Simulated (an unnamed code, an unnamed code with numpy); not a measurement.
# ZnO (zincite): band edges, effective masses and transport, part 2 of 2

Aim: where do the bands of ZnO (zincite) have their extrema, how heavy are electrons and holes, and what Seebeck coefficient follows?

unnamed code; DFT PBE, scalar-relativistic, plane waves, PAW.

So far, gap on the ground-state mesh (eV): step 2 (a first look on a coarse mesh) 0.803; step 3 (relaxing the atoms, k-mesh 9×9×6, smearing width 0.02 eV) 0.804.

### 4. Bands over the whole zone

A mesh of 18×18×8 points at fixed density shows where the extrema lie and feeds the interpolation.

Input file input.yaml:

```yaml
crystal:
  lattice:
    - [3.2493078425, 0.0, 0.0]
    - [-1.6246539213, 2.8139831364, 0.0]
    - [0.0, 0.0, 5.205709]
  atoms:
    - { symbol: Zn, position: [0.3333333333, 0.6666666667, 0.4989844649] }
    - { symbol: Zn, position: [0.6666666667, 0.3333333333, -0.0010155351] }
    - { symbol: O, position: [0.6666666667, 0.3333333333, 0.3800255351] }
    - { symbol: O, position: [0.3333333333, 0.6666666667, 0.8800255351] }
kpoints:
  mp_grid: { grid: [9, 9, 6] }
  band_path:
    path:
      - [[0.0, 0.0, 0.0], [0.5, 0.0, 0.0], [0.33333333, 0.33333333, 0.0], [0.0, 0.0, 0.0], [0.0, 0.0, 0.5], [0.5, 0.0, 0.5], [0.33333333, 0.33333333, 0.5], [0.0, 0.0, 0.5]]
      - [[0.5, 0.0, 0.5], [0.5, 0.0, 0.0]]
      - [[0.33333333, 0.33333333, 0.5], [0.33333333, 0.33333333, 0.0]]
    npoints: 8
hamiltonian:
  xc: pbe
scf:
  occupations: { method: gaussian, width: 0.01 }
  n_extra_bands: 10
output:
  eigenvalues: true
  boltztrap: { nscf_kmesh: [18, 18, 8] }
checkpoint:
  read: start.run
  write: ck
  compress: false
  write_wavefunctions: false
  write_every: 100000
```

Run with:

```sh
$ dft run input.yaml --threads 4 --pin off --max-ram 16384MiB --backend cpu --events-out ev --progress --plain --runs-dir out
```

Numbers of over 12 decimals in the logs are rounded to 6 here.

The program printed:

```text
Warning: checkpoint.read: basis.xc_grid differs: saved 2, current 1 (points along each axis for each point of the dense box; where the key is left out runs that use forces, runs that use the stress, dielectric runs by a finite field, finite-displacement phonons, runs of phonons.displacement_patterns under a GGA or a meta-GGA, phonons by method: dfpt, dielectric runs by the response, runs on support functions, runs on [...]
[...]
Crystal: 4 atoms, lattice volume = 47.598 Å³
Basis set: ecut = 420 eV, 941 PW (Γ)
Bands: 28, of which v1, the nominal top of the filled ones, is band 18 counted from 1 (17 counted from 0)
Symmetry: 12 space group operations
[...]
k-points: 48 of 486 (time reversal used)
[...]
SCF iter   2: F=-7773.667299 eV  HF=-7773.667299 eV  |F-HF|=3.61e-9  |Δ(HF+E_count)|=   3.35e-8  Δρ=4.63e-6  dr2=2.63e-9  ethr=2.74e-11  ⟨swp⟩=3.9  Hψ=3848  notcnv=0
SCF 1 converged in 2 iterations: F = -7773.667299 eV  dr2 = 2.63e-9
[...]
NSCF: frozen V_eff on 75 k-points
[...]
SCF converged after 2 iterations
Free energy (F): -7773.667299 eV
[...]
Internal energy: -7773.667299 eV  (E = F + TS)
E sigma→0 (E₀):  -7773.667299 eV
Fermi energy:    7.626802 eV
[...]
--- Band table (eV; the first three rows and the last of 48) ---
  k-point 0: bands = [... 14 lower, 6.4320, 7.1373, 7.2250, 7.2250, 8.0285, 12.4426, 15.4797, 20.0965, ... 6 higher]
  k-point 1: bands = [... 14 lower, 6.4862, 6.5855, 7.1726, 7.1726, 8.6720, 12.2118, 15.6858, 20.0991, ... 6 higher]
  k-point 2: bands = [... 14 lower, 6.6337, 6.6337, 7.0305, 7.0305, 9.6769, 11.5851, 16.3014, 18.7690, ... 6 higher]
  k-point 47: bands = [... 14 lower, 4.5278, 4.5278, 6.0041, 6.0041, 15.2475, 15.2475, 15.2611, 15.2611, ... 6 higher]
```

Run time: 2.8 s. Hardware: 4 threads of Intel Xeon 6975P-C (Granite Rapids), shared host; peak memory 0.45 GiB; 10 s of CPU time.

Numbers from this step:

```yaml
free_energy: -7773.6673 eV
gap_on_the_ground_state_mesh: 0.8036 eV
direct_gap_on_the_ground_state_mesh: 0.8036 eV
```

Electronic bands along the path, in eV, zero at the Fermi level of the run; v1 is the highest filled band, c1 the lowest empty one:

```csv
point,v4,v3,v2,v1,c1,c2
Γ,-1.20,-0.49,-0.40,-0.40,0.40,4.82
halfway,-2.12,-1.90,-0.91,-0.80,2.87,6.63
M,-3.22,-2.67,-1.67,-1.25,5.39,6.47
halfway,-3.57,-2.78,-1.93,-1.61,6.06,7.07
K,-3.93,-2.31,-2.31,-2.14,7.29,7.29
halfway,-2.69,-2.12,-1.06,-1.02,3.44,7.03
Γ,-1.20,-0.49,-0.40,-0.40,0.40,4.82
halfway,-1.08,-1.08,-0.52,-0.52,1.54,4.31
A,-0.79,-0.79,-0.79,-0.79,3.07,3.07
halfway,-1.70,-1.70,-1.34,-1.34,4.39,4.39
L,-1.92,-1.92,-1.75,-1.75,5.34,5.34
halfway,-2.54,-2.54,-1.65,-1.65,6.11,6.11
H,-3.10,-3.10,-1.62,-1.62,7.62,7.62
halfway,-1.79,-1.79,-1.60,-1.60,4.78,4.78
A,-0.79,-0.79,-0.79,-0.79,3.07,3.07
jump to L,-1.92,-1.92,-1.75,-1.75,5.34,5.34
halfway,-2.63,-2.44,-1.52,-1.44,5.11,6.12
M,-3.22,-2.67,-1.67,-1.25,5.39,6.47
jump to H,-3.10,-3.10,-1.62,-1.62,7.62,7.62
halfway,-3.81,-2.43,-1.96,-1.96,7.39,7.39
K,-3.93,-2.31,-2.31,-2.14,7.29,7.29
```

On this path the gap is direct, 0.80 eV, with the valence top at Γ and the conduction bottom at Γ.

### 5. Effective masses

The curvature is taken from levels at small steps around each extremum, in 13 directions and at two step lengths.

input.yaml, the sections that differ from step 4:

```yaml
kpoints:
  mp_grid: { grid: [9, 9, 6] }
output:
  eigenvalues: true
  eigenstates:
    kpoints:
      - [0.0, 0.0, 0.0]
      - [0.004137147, -0.002068574, 0.0]
      - [0.0, 0.003582875, 0.0]
      - [0.0, 0.0, 0.006628115]
      - [0.002925405, 0.001070772, 0.0]
      - [0.002925405, -0.003996177, 0.0]
      - [0.002925405, -0.001462702, 0.004686785]
      - [0.002925405, -0.001462702, -0.004686785]
      [... 98 more points cut here ...]
# crystal, hamiltonian, scf, checkpoint: as in step 4
```

The program printed:

```text
[...]
Crystal: 4 atoms, lattice volume = 47.598 Å³
Basis set: ecut = 420 eV, 941 PW (Γ)
Bands: 28, of which v1, the nominal top of the filled ones, is band 18 counted from 1 (17 counted from 0)
Symmetry: 12 space group operations
[...]
k-points: 48 of 486 (time reversal used)
[...]
SCF iter   2: F=-7773.667299 eV  HF=-7773.667299 eV  |F-HF|=3.61e-9  |Δ(HF+E_count)|=   3.35e-8  Δρ=4.63e-6  dr2=2.63e-9  ethr=2.74e-11  ⟨swp⟩=3.9  Hψ=3848  notcnv=0
SCF 1 converged in 2 iterations: F = -7773.667299 eV  dr2 = 2.63e-9
[...]
SCF converged after 2 iterations
Free energy (F): -7773.667299 eV
[...]
Internal energy: -7773.667299 eV  (E = F + TS)
E sigma→0 (E₀):  -7773.667299 eV
Fermi energy:    7.626802 eV
[...]
--- Band table (eV; the first three rows and the last of 48) ---
  k-point 0: bands = [... 14 lower, 6.4320, 7.1373, 7.2250, 7.2250, 8.0285, 12.4426, 15.4797, 20.0965, ... 6 higher]
  k-point 1: bands = [... 14 lower, 6.4862, 6.5855, 7.1726, 7.1726, 8.6720, 12.2118, 15.6858, 20.0991, ... 6 higher]
  k-point 2: bands = [... 14 lower, 6.6337, 6.6337, 7.0305, 7.0305, 9.6769, 11.5851, 16.3014, 18.7690, ... 6 higher]
  k-point 47: bands = [... 14 lower, 4.5278, 4.5278, 6.0041, 6.0041, 15.2475, 15.2475, 15.2611, 15.2611, ... 6 higher]
```

It took 1.8 s on 4 threads; peak memory 0.44 GiB.

Numbers from this step:

| Quantity | Value |
| --- | --- |
| gap | 0.8036 eV |
| least direct gap at the extrema | 0.8036 eV |

Principal masses from central differences at 0.008 and 0.03 1/Å; none where several bands meet, where no mass tensor could be fitted or where the gap at the point is too small for a parabola. Band extrema:

```csv
band,point,k1,k2,k3,valleys in the zone,degeneracy,E - E_VBM (eV),direct gap there (eV),m1 (m_e),m2 (m_e),m3 (m_e),DOS mass of one valley (m_e),conductivity mass (m_e),non-parabolicity (1/eV)
conduction,Γ,0,0,0,1,1,0.8036,0.8036,0.145,0.145,0.148,0.146,0.146,-
valence,Γ,0,0,0,1,2,0,0.8036,-,-,-,-,-,-
```

Cartesian directions of the cell. Directional masses, by row:

```csv
band,point,branch from the edge,offset from the edge (eV),m along 100 (m_e),m along 010 (m_e),m along 001 (m_e),m along 110 (m_e),m along 101 (m_e),m along 011 (m_e),m along 111 (m_e)
conduction,Γ,1,0,0.145,0.145,0.148,0.145,0.146,0.146,0.146
valence,Γ,1,0,2.21,2.19,2.92,2.18,2.49,2.49,2.25
valence,Γ,2,0,0.161,0.161,2.92,0.161,0.307,0.307,0.236
valence,Γ,3,0.0877,2.24,2.24,0.163,2.24,0.304,0.304,0.429
```

The band alignment (eV, zero at the valence-band maximum):

```
              energy (eV)
conduction Γ         0.80
   valence Γ         0.00
   valence Γ         0.00
   valence Γ        -0.09
```

The refined gap is 0.804 eV, within a few meV of the value on the ground-state mesh.

### 6. Boltzmann transport at constant relaxation time

The bands are interpolated by star functions and summed on a fine mesh. With rigid bands and one relaxation time τ, the Seebeck coefficient is free of τ and the conductivities scale with it.

This step: DFT PBE, scalar-relativistic, plane waves, PAW (unnamed code with numpy post-processing).

Numbers from this step:

| Item | Value |
| --- | --- |
| hole density-of-states mass at 300 K | 3.01 m_e, all valleys |
| electron density-of-states mass at 300 K | 0.161 m_e, all valleys; rough where light |
| gap used | 0.8036 eV |

Rigid bands, constant relaxation time; rows that the mesh does not resolve are left out; y agrees with x. Transport, by row:

| T (K) | doping (cm^-3, + holes) | mu - E_VBM (eV) | S x (uV/K) | S z (uV/K) | sigma/tau x (1/(Ω m s)) | sigma/tau z (1/(Ω m s)) | kappa_e/tau x (W/(m K s)) | kappa_e/tau z (W/(m K s)) | S² sigma/tau x (W/(m K² s)) | S² sigma/tau z (W/(m K² s)) | R_H, B along z (cm³/C) | Lorenz number (1e-8 V²/K²) | conductivity mass (m_e) | minority/majority carriers | mean S with tau ~ 1/DOS (uV/K) |
| --- | --- | --- | --- | --- | --- | --- | --- | --- | --- | --- | --- | --- | --- | --- | --- |
| 300 | -1.00e21 | 1.975 | -12 | -9.2 | 5.96e19 | 6.18e19 | 4.39e14 | 4.50e14 | 8.64e9 | 5.18e9 | -0.00625 | 2.44 | 0.467 | 8.60e-35 | -0.4 |
| 300 | -3.00e20 | 1.469 | -16.1 | -17.2 | 2.46e19 | 2.72e19 | 1.81e14 | 1.92e14 | 6.36e9 | 8.03e9 | -0.0209 | 2.42 | 0.332 | 9.30e-26 | -5.4 |
| 300 | -1.00e20 | 1.181 | -27.7 | -28.6 | 1.07e19 | 1.10e19 | 7.65e13 | 8.05e13 | 8.23e9 | 9.01e9 | -0.0624 | 2.4 | 0.261 | 1.90e-20 | -12.7 |
| 300 | 1.00e17 | 0.1855 | 831.8 | 845.2 | 1.60e15 | 9.89e14 | 8.88e9 | 6.19e9 | 1.11e9 | 7.06e8 | 104 | 1.91 | 2.02 | 6.70e-10 | 779.4 |
| 300 | 1.00e18 | 0.1259 | 633.4 | 646.9 | 1.60e16 | 9.89e15 | 8.89e10 | 6.19e10 | 6.41e9 | 4.14e9 | 10.4 | 1.91 | 2.02 | 6.70e-12 | 581.1 |
| 300 | 3.00e18 | 0.0974 | 538.9 | 552.3 | 4.80e16 | 2.97e16 | 2.67e11 | 1.86e11 | 1.39e10 | 9.05e9 | 3.45 | 1.91 | 2.02 | 7.40e-13 | 486.6 |
| 300 | 1.00e19 | 0.0658 | 435.6 | 449.1 | 1.60e17 | 9.89e16 | 8.91e11 | 6.21e11 | 3.03e10 | 2.00e10 | 1.03 | 1.91 | 2.02 | 6.50e-14 | 383.4 |
| 300 | 3.00e19 | 0.0361 | 342.2 | 355.8 | 4.78e17 | 2.97e17 | 2.69e12 | 1.88e12 | 5.59e10 | 3.76e10 | 0.34 | 1.93 | 2.02 | 6.90e-15 | 290.5 |
| 300 | 1.00e20 | 4.00e-4 | 242.9 | 256.9 | 1.58e18 | 9.94e17 | 9.11e12 | 6.39e12 | 9.29e10 | 6.56e10 | 0.0982 | 1.98 | 2.04 | 5.20e-16 | 192.5 |
| 300 | 3.00e20 | -0.0402 | 160.7 | 175.1 | 4.57e18 | 3.00e18 | 2.82e13 | 2.02e13 | 1.18e11 | 9.18e10 | 0.0299 | 2.11 | 2.09 | 3.60e-17 | 112.5 |
| 300 | 1.00e21 | -0.1065 | 95.1 | 108.9 | 1.38e19 | 1.00e19 | 9.54e13 | 7.28e13 | 1.25e11 | 1.19e11 | 0.00788 | 2.33 | 2.24 | 8.30e-19 | 53.7 |
| 600 | -3.00e20 | 1.463 | -33.3 | -34.2 | 2.45e19 | 2.67e19 | 3.54e14 | 3.81e14 | 2.72e10 | 3.11e10 | -0.0209 | 2.4 | 0.335 | 7.10e-13 | -11.4 |
| 600 | -1.00e20 | 1.172 | -56.3 | -59.8 | 1.05e19 | 1.09e19 | 1.46e14 | 1.52e14 | 3.33e10 | 3.90e10 | -0.0631 | 2.32 | 0.265 | 5.90e-10 | -20.1 |
| 600 | -3.00e19 | 0.9795 | -103.4 | -108 | 3.86e18 | 3.80e18 | 4.93e13 | 4.94e13 | 4.12e10 | 4.43e10 | -0.211 | 2.14 | 0.22 | 8.10e-8 | -52.1 |
| 600 | -3.00e18 | 0.7873 | -261.8 | -265.2 | 4.46e17 | 4.25e17 | 5.01e12 | 4.95e12 | 3.06e10 | 2.99e10 | -2.12 | 1.89 | 0.193 | 3.40e-5 | -202.3 |
| 600 | -1.00e18 | 0.7239 | -352.5 | -355.6 | 1.51e17 | 1.43e17 | 1.67e12 | 1.65e12 | 1.87e10 | 1.81e10 | -6.35 | 1.87 | 0.19 | 3.40e-4 | -291.1 |
| 600 | -1.00e17 | 0.6036 | -540.5 | -544.9 | 1.58e16 | 1.50e16 | 2.67e11 | 2.40e11 | 4.61e9 | 4.44e9 | -61 | 2.77 | - | 0.034 | -483.7 |
| 600 | 1.00e17 | 0.4286 | 464.2 | 374.4 | 2.02e15 | 1.57e15 | 7.64e11 | 6.86e11 | 4.36e8 | 2.21e8 | -79.9 | 65.7 | - | 0.034 | -731.1 |
| 600 | 1.00e18 | 0.3113 | 730.9 | 750.6 | 1.44e16 | 1.03e16 | 2.74e11 | 2.38e11 | 7.71e9 | 5.83e9 | 8.59 | 3.35 | 2.16 | 3.60e-4 | 229.2 |
| 600 | 3.00e18 | 0.2544 | 642.4 | 664.2 | 4.31e16 | 3.09e16 | 5.45e11 | 4.43e11 | 1.78e10 | 1.36e10 | 2.96 | 2.18 | 2.17 | 4.00e-5 | 519.2 |
| 600 | 1.00e19 | 0.1919 | 539.6 | 561.6 | 1.44e17 | 1.03e17 | 1.71e12 | 1.37e12 | 4.18e10 | 3.24e10 | 0.891 | 2.05 | 2.17 | 3.60e-6 | 473.7 |
| 600 | 3.00e19 | 0.1343 | 445.5 | 467.5 | 4.30e17 | 3.09e17 | 5.11e12 | 4.09e12 | 8.53e10 | 6.75e10 | 0.296 | 2.04 | 2.17 | 4.00e-7 | 385 |
| 600 | 1.00e20 | 0.0693 | 343.8 | 365.7 | 1.42e18 | 1.03e18 | 1.70e13 | 1.37e13 | 1.68e11 | 1.38e11 | 0.0879 | 2.05 | 2.18 | 3.40e-8 | 284.5 |
| 600 | 3.00e20 | 0.0049 | 254.8 | 276.2 | 4.21e18 | 3.11e18 | 5.11e13 | 4.13e13 | 2.73e11 | 2.37e11 | 0.0286 | 2.08 | 2.2 | 3.20e-9 | 197.5 |
| 600 | 1.00e21 | -0.0816 | 168 | 187.4 | 1.34e19 | 1.06e19 | 1.69e14 | 1.39e14 | 3.80e11 | 3.72e11 | 0.00825 | 2.12 | 2.25 | 1.80e-10 | 118.7 |
| 900 | -3.00e20 | 1.453 | -50.1 | -50.8 | 2.42e19 | 2.63e19 | 5.15e14 | 5.48e14 | 6.08e10 | 6.79e10 | -0.021 | 2.34 | 0.339 | 2.00e-8 | -15.6 |
| 900 | -1.00e20 | 1.157 | -83.5 | -87.9 | 1.02e19 | 1.07e19 | 2.05e14 | 2.13e14 | 7.14e10 | 8.24e10 | -0.0636 | 2.22 | 0.272 | 2.70e-6 | -33.3 |
| 900 | -3.00e19 | 0.9534 | -145.2 | -150.8 | 3.65e18 | 3.64e18 | 6.67e13 | 6.81e13 | 7.69e10 | 8.28e10 | -0.213 | 2.05 | 0.232 | 1.30e-4 | -84.1 |
| 900 | -1.00e19 | 0.8275 | -221.6 | -227.2 | 1.32e18 | 1.29e18 | 2.31e13 | 2.33e13 | 6.47e10 | 6.65e10 | -0.64 | 1.97 | 0.216 | 0.0019 | -157.7 |
| 900 | -3.00e18 | 0.7201 | -313.1 | -318.9 | 4.18e17 | 4.06e17 | 8.65e12 | 8.45e12 | 4.10e10 | 4.13e10 | -2.08 | 2.3 | 0.209 | 0.025 | -250.5 |
| 900 | -1.00e18 | 0.6431 | -372.8 | -381.7 | 1.68e17 | 1.62e17 | 7.16e12 | 6.43e12 | 2.34e10 | 2.37e10 | -5.14 | 4.63 | - | 0.17 | -330.9 |
| 900 | -1.00e17 | 0.5815 | -361.6 | -382.1 | 8.27e16 | 7.90e16 | 1.05e13 | 8.94e12 | 1.08e10 | 1.15e10 | -9.78 | 13.6 | - | 0.82 | -397.5 |
| 900 | 1.00e17 | 0.5661 | -335.5 | -361.9 | 7.04e16 | 6.69e16 | 1.19e13 | 1.01e13 | 7.93e9 | 8.77e9 | -11 | 18.1 | - | 0.82 | -414.6 |
| 900 | 1.00e18 | 0.5058 | -66.4 | -123 | 4.56e16 | 4.13e16 | 1.74e13 | 1.54e13 | 2.01e8 | 6.24e8 | -11.5 | 42.1 | - | 0.18 | -477 |
| 900 | 3.00e18 | 0.4334 | 416.1 | 382.1 | 5.32e16 | 4.42e16 | 1.52e13 | 1.45e13 | 9.21e9 | 6.45e9 | -1.89 | 33.2 | 1.73 | 0.027 | -521 |
| 900 | 1.00e19 | 0.3417 | 568.2 | 580.1 | 1.39e17 | 1.11e17 | 7.91e12 | 7.45e12 | 4.49e10 | 3.73e10 | 0.652 | 6.65 | 2.18 | 0.0026 | -311.2 |
| 900 | 3.00e19 | 0.2561 | 504 | 522.9 | 4.06e17 | 3.23e17 | 9.00e12 | 7.63e12 | 1.03e11 | 8.83e10 | 0.278 | 2.51 | 2.23 | 2.80e-4 | 197.8 |
| 900 | 1.00e20 | 0.1607 | 404.9 | 424.3 | 1.35e18 | 1.08e18 | 2.43e13 | 1.97e13 | 2.21e11 | 1.93e11 | 0.0854 | 2.01 | 2.24 | 2.50e-5 | 319.3 |
| 900 | 3.00e20 | 0.0699 | 313.4 | 332.1 | 4.01e18 | 3.24e18 | 7.13e13 | 5.76e13 | 3.94e11 | 3.57e11 | 0.0283 | 1.98 | 2.25 | 2.60e-6 | 252.6 |
| 900 | 1.00e21 | -0.0424 | 218.5 | 234.6 | 1.31e19 | 1.10e19 | 2.36e14 | 1.92e14 | 6.24e11 | 6.03e11 | 0.00839 | 1.99 | 2.28 | 1.80e-7 | 165.8 |

Mean of the diagonal. Seebeck coefficient against p-type doping:

```
p-type doping (cm^-3)  300 K (μV/K)  600 K (μV/K)  900 K (μV/K)
               1.0e17           836           434          -344
               1.0e18           638           738         -85.3
               3.0e18           543           650           405
               1.0e19           440           547           572
               3.0e19           347           453           510
               1.0e20           248           351           411
               3.0e20           166           262           320
               1.0e21          99.7           174           224
```

Table of density of states by energy, zero at the valence-band maximum; read off at these points:

| energy (eV) | density of states (states/eV/cell) |
| --- | --- |
| -1.50 | 3.23 |
| -1.40 | 3.51 |
| -1.30 | 5.28 |
| -1.26 | 6.57 |
| -1.20 | 5.38 |
| -1.10 | 5.22 |
| -1.00 | 4.91 |
| -0.90 | 4.43 |
| -0.80 | 3.74 |
| -0.70 | 3.10 |
| -0.60 | 2.49 |
| -0.50 | 2.14 |
| -0.40 | 1.79 |
| -0.30 | 1.45 |
| -0.20 | 1.12 |
| -0.10 | 0.635 |
| 0.00 | 0.052 |
| 0.10 | 0 |
| 0.20 | 0 |
| 0.30 | 0 |
| 0.40 | 0 |
| 0.50 | 0 |
| 0.60 | 0 |
| 0.70 | 0 |
| 0.80 | 0 |
| 0.90 | 0.007 |
| 1.00 | 0.009 |
| 1.10 | 0.02 |
| 1.20 | 0.0200 |
| 1.30 | 0.027 |
| 1.40 | 0.0360 |
| 1.50 | 0.051 |
| 1.60 | 0.061 |
| 1.70 | 0.0580 |
| 1.80 | 0.076 |
| 1.90 | 0.0870 |
| 2.00 | 0.112 |
| 2.10 | 0.106 |
| 2.20 | 0.114 |
| 2.30 | 0.147 |

The hot, lightly doped rows show conduction by both carriers. Its onset is set by the gap, which a semilocal level does not get right.

Settings: bands on 18×18×8 points, 1208 star functions (5 a point), sums on 99×99×55; no shift of the gap.

The thermal density-of-states mass of electrons, 0.16 mₑ, agrees with 0.15 mₑ from the curvature and the valley count.

### 7. Results

| Property | Result |
| --- | --- |
| gap | 0.804 eV, direct |
| valence-band maximum | Γ |
| conduction-band minimum | Γ |
| electron masses (mₑ) | 0.145, 0.145, 0.148 |
| hole masses along [100], from the top branch down (mₑ) | 2.21, 0.161, 2.24 |
| hole masses along [001], from the top branch down (mₑ) | 2.92, 2.92, 0.163 |
| Seebeck coefficient at 300 K, p-type 1e19 cm⁻³ (x, y, z) | 436, 436, 449 µV/K |

In words: ZnO (zincite) has a direct gap of 0.80 eV at this level, from Γ to Γ, with conductivity masses of 0.15 mₑ (from the curvature) for electrons and 2.0 mₑ (thermal average) for holes. The conduction valley is nearly isotropic. The valence top is 2-fold degenerate, so holes have several branches whose masses depend on direction. At 1e20 cm⁻³ and 300 K the power factor over τ is larger for holes, by a factor of 9.9; equal relaxation times are assumed, which favours heavy bands. At low doping and high temperature, carriers excited across this gap cut the Seebeck coefficient and raise the Lorenz number. In a two-band k·p picture mₑ/m* = 1 + E_P/E_g, which gives a Kane energy of 5 eV: the mass scales with the gap, so a level that opens the gap makes the electrons heavier. Between 1e17 and 1e18 cm⁻³ the Seebeck coefficient of holes falls by 198 µV/K, the (k/e) ln 10 = 198 µV/K a decade of a non-degenerate gas. The Lorenz number goes from 1.91 there (1.86 for one parabolic band at constant τ) to 2.33 at 1e21 cm⁻³, near the degenerate limit of 2.44, in 1e-8 V²/K². Semilocal functionals usually give gaps that are too small, and light masses that are too light along with them. The cell is held at the given size, where this functional leaves a pressure of 4.9 GPa; gaps, masses and elastic constants belong to that cell. Heavy hole masses rest on level differences of a few meV, which the changing plane-wave count disturbs at this cutoff; they can be off by a quarter.

Comparison with the measured values:

| quantity | measured | PBE |
| --- | --- | --- |
| band gap (direct gap) (eV) | 3.4 | 0.80 (-2.60 eV) |

Measured values from arxiv:0805.4641 (2008).

**Verdict.** The band gap is off by -2.60 eV: a clear miss. Local and semilocal functionals usually give gaps below the measured ones. Zero-point and thermal motion shift the measured gap.

[Launcher and loader lines and one remark on files are left out of these logs.]

[Logs are printed without paths, hosts, clocks, repeated set-up lines and the standing remarks that a program may print on its own settings, such as how far it seeks lower states.]

[Hosts, paths, dates, database ids (printed as entryN), source tags and the programs' standing remarks are cut or masked in the printed files.]
